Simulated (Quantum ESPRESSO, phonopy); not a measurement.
# Grüneisen parameter of the zone-centre optical mode of cubic BAs: a power law and a soft-mode law tested at 1.05 V₀

The first attempt below contains an error in the Grüneisen parameter, which spoils the pressure coefficient as well. A check exposes it further on, and both values are corrected there.

Cubic boron arsenide is of interest as a heat spreader, and the position of its optical line near 700 cm⁻¹ can serve as a gauge of compression. That use needs the shift of the line with volume, and a law for carrying the shift beyond the volumes already known. Two laws are tried here on five computed frequencies, and a sixth, at 1.05 V₀, is withheld to judge them.

## Two laws for one mode

The mode Grüneisen parameter is defined by

γ = −d ln ω / d ln V.

The first approximation is that γ is constant. Integrating from V₀ to V gives

ln(ω/ω₀) = −γ ln(V/V₀), or ω = ω₀(V/V₀)^(−γ).

With X = 100 ln(V/V₀) and Y = 100 ln(ω/ω₀), this is a straight line of slope −γ.

The rival law starts from ω² = k/μ, a force constant over a mass that does not depend on volume. Let k be a short-range term that falls linearly with volume, less a long-range term that hardly changes. Then ω² is linear in V. Since d ln ω = ½ d(ω²)/ω², its slope at V₀ must be −2γ₀ω₀²/V₀, where γ₀ is the Grüneisen parameter at V₀. Cochran's form follows:

ω² = ω₀²[1 − 2γ₀(V/V₀ − 1)].

It vanishes at V/V₀ = 1 + 1/(2γ₀).

The laws differ in curvature. Write x = ln(V/V₀) and γ′ = dγ/d ln V at V₀. Integrating the definition with γ = γ₀ + γ′x gives

ln(ω/ω₀) = −γ₀x − ½γ′x².

For the soft-mode law, V/V₀ − 1 = x + ½x² to second order, and ln(1 − z) = −z − ½z², so that

ln(ω/ω₀) = ½[−2γ₀(x + ½x²) − 2γ₀²x²] = −γ₀x − ½γ₀(1 + 2γ₀)x².

Thus γ′ is zero for the power law and γ₀(1 + 2γ₀) for the soft-mode law.

## The computed frequencies

| quantity | symbol | value | unit | origin |
| --- | --- | --- | --- | --- |
| withheld volume over V₀ | v^* | 1.05 | – | setting of the series |
| frequency at V₀ | ω_0 | 698.89 | cm⁻¹ | computed [1] |
| frequency at 0.97 V₀ (first fitted row) | ω_a | 720.74 | cm⁻¹ | computed [1] |
| frequency at 1.03 V₀ (last fitted row) | ω_b | 678.10 | cm⁻¹ | computed [1] |

[1] Computed: Quantum ESPRESSO runs, post-processed by phonopy 4.10.0, DFT PBE+D3(BJ), scalar-relativistic, plane waves, GBRV ultrasoft pseudopotentials.

The starting structure came from the Crystallography Open Database. The frequencies are harmonic and belong to the static lattice; V₀ is the volume of zero static pressure at this level of calculation. The macroscopic electric field is left out, so the mode is the transverse one.

Fitted rows; u = X less its mean, w = Y less its mean; the sums of the last two columns are S_xx and S_xy (computed: Quantum ESPRESSO runs, post-processed by phonopy 4.10.0, DFT PBE+D3(BJ), scalar-relativistic, plane waves, GBRV ultrasoft pseudopotentials):

| V/V₀ | ω (cm⁻¹) | P (GPa) | X | Y | u | w | u² | u·w |
| --- | --- | --- | --- | --- | --- | --- | --- | --- |
| 0.97 | 720.74 | 4.53 | −3.046 | 3.079 | −3.0236 | 3.0644 | 9.142 | −9.266 |
| 0.985 | 709.67 | 2.18 | −1.511 | 1.531 | −1.4886 | 1.5164 | 2.216 | −2.257 |
| 1 | 698.89 | 0.00 | 0.000 | 0.000 | 0.0224 | −0.0146 | 0.001 | 0.000 |
| 1.015 | 688.37 | −2.02 | 1.489 | −1.517 | 1.5114 | −1.5316 | 2.284 | −2.315 |
| 1.03 | 678.10 | −3.88 | 2.956 | −3.020 | 2.9784 | −3.0346 | 8.871 | −9.038 |
| sum |  |  | −0.112 | 0.073 |  |  | 22.514 | −22.876 |
| mean |  |  | −0.0224 | 0.0146 |  |  |  |  |

## Fitting the line

Least squares minimises Σ(Y − a − bX)². Setting the derivative with respect to a to zero gives a = Ȳ − bX̄. Putting this into the condition for b leaves Σu(w − bu) = 0, hence

b = S_xy/S_xx = (−22.876)/22.514 = −1.016

a = 0.0146 − (−1.016) × (−0.0224) = −0.00816.

Residuals of the line, Y less (intercept + slope × X) (arithmetic):

| X | Y | line | residual |
| --- | --- | --- | --- |
| −3.046 | 3.079 | 3.0866 | −0.0076 |
| −1.511 | 1.531 | 1.5270 | 0.0040 |
| 0.000 | 0.000 | −0.0082 | 0.0082 |
| 1.489 | −1.517 | −1.5210 | 0.0040 |
| 2.956 | −3.020 | −3.0115 | −0.0085 |

The scatter is the root of the sum of squared residuals divided by n − 2 = 3:

s = 0.0087.

The crystal is cubic, and its volume changes by three times the linear strain. With this factor the slope gives

γ = −3b = −3 × (−1.016) = 3.05.

For the pressure coefficient, B₀ = −dP/d ln V is taken from the rows on either side of V₀:

B₀ = −(−2.02 − 2.18)/ln(1.015/0.985) = 140 GPa.

The chain rule gives dω/dP = (dω/d ln V)(d ln V/dP) = (−γω₀)(−1/B₀), so

dω/dP = γω₀/B₀ = 3.05 × 698.89/140 = 15.2 cm⁻¹/GPa.

## The check and the correction

The law should pass through the rows it was fitted to. At 0.97 V₀, where X = −3.046, a γ of 3.05 calls for Y of about 9. The table has 3.079. The pressures object too: between 1.015 and 0.985 V₀ the frequency rises by about 21 cm⁻¹ over roughly 4.2 GPa, which is about 5 cm⁻¹/GPa.

The fault is the factor of three. X is already the logarithm of the volume, so b is already −γ. Because V goes as a_L³, with a_L the lattice constant,

d ln ω/d ln a_L = 3 d ln ω/d ln V = −3γ.

The value 3.05 therefore describes the change with lattice constant. The correct results are

γ = −b = −(−1.016) = 1.02

dω/dP = 1.02 × 698.89/140 = 5.09 cm⁻¹/GPa,

and these agree with both checks.

## How much γ changes

Both end residuals are negative and the three inner ones positive, which is the mark of curvature. Its size follows from −Y/X, which equals γ₀ + ½γ′x. The end rows give 3.079/3.046 on the compressed side and 3.020/2.956 on the expanded side; the second ratio is larger by about 0.011. The rows lie about 0.06 apart in x, so ½γ′ is about 0.011/0.06 and γ′ is roughly 0.4. The soft-mode law, with γ₀ near 1, requires about 3.

## Predictions at the withheld volume

For the power law,

X* = 100 ln(1.05) = 4.879

ω_pow = 698.89 × exp{[−0.00816 + (−1.016) × 4.879]/100} = 665.04 cm⁻¹.

If the scatter were random, the variance of a new row about the prediction would be the sum of three parts: s² for the row itself, s²/n for the mean of the fit, and (X* − X̄)²s²/S_xx for the slope. Hence

σ_pred = s√[1 + 1/n + (X* − X̄)²/S_xx]

σ_pred = 0.0087 × √[1 + 1/5 + (4.879 + 0.0224)²/22.514] = 0.013,

which is an error of ω in per cent.

For the soft-mode law, the line of ω² is drawn through the first and last fitted rows:

c = (678.10² − 720.74²)/(1.03 − 0.97) = −9.941×10⁵ cm⁻²

ω_soft = √[678.10² + (−9.941×10⁵) × (1.05 − 1.03)] = 663.28 cm⁻¹.

This line would reach zero at

v_c = 1.03 − 678.10²/(−9.941×10⁵) = 1.49,

a far extrapolation that measures only how fast the force constant falls.

| quantity | estimate | reference | unit | estimate less reference |
| --- | --- | --- | --- | --- |
| frequency at 1.05 V₀, power law | 665.04 | 664.74 (a) | cm⁻¹ | +0.30 (+0.0 %) |
| the same, soft-mode law | 663.28 | 664.74 (a) | cm⁻¹ | −1.5 (−0.2 %) |

(a) Full calculation of the withheld volume, by Quantum ESPRESSO runs, post-processed by phonopy 4.10.0, DFT PBE+D3(BJ), scalar-relativistic, plane waves, GBRV ultrasoft pseudopotentials.

## What the result says about BAs

The power law, with γ = 1.02, predicts the withheld volume better: its miss is about a fifth of the rival's. The reference is a calculation at the same level as the fitted rows, so the test judges the form of the laws and not the accuracy of the density functional.

The power law's small miss is still real. It is more than twice σ_pred, though this ratio is only a guide, since the scatter of computed rows is misfit and rounding. The curvature explains it: ½γ′x² with γ′ near 0.4 lowers the frequency by about 0.05 %, or some 0.3 cm⁻¹, which the straight line cannot follow. This agrees with the miss in sign and size.

The soft-mode law errs the other way because it bends too strongly. The computed ω² does not fall on a straight line against volume; it falls more slowly as the crystal expands. That is how a stretched covalent bond would be expected to behave, and BAs is a strongly covalent crystal with little charge transfer between its atoms. The mode shows no sign of the near-cancellation of short-range and long-range forces that makes a mode soft. The test rejects a force constant linear in volume, but it does not measure the long-range part separately.

For use as a gauge, the power law serves well over a few per cent of volume. Farther out the change of γ must be included, and a measured line also shifts with temperature through anharmonic effects that these static frequencies leave out. The pressure coefficient varies as 1/B₀, so an error of several per cent in the computed bulk modulus, which is usual at this level, passes straight into it.

Wall times in the study that this comes from, which may hold more runs than are used here (Quantum ESPRESSO's pw.x, PBE+D3(BJ), BAs, 2 atoms, cutoff 40 Ry), all on 8 MPI ranks of Arm Neoverse V2, shared host:

| run | k-mesh | runs | wall time |
| --- | --- | --- | --- |
| cell relaxation | 10×10×10 | 1 | 3.8 s |
| SCF | 12×12×12 | 6 | 1.9 to 2.6 s each |

[This study's Quantum ESPRESSO runs used version 7.5.]
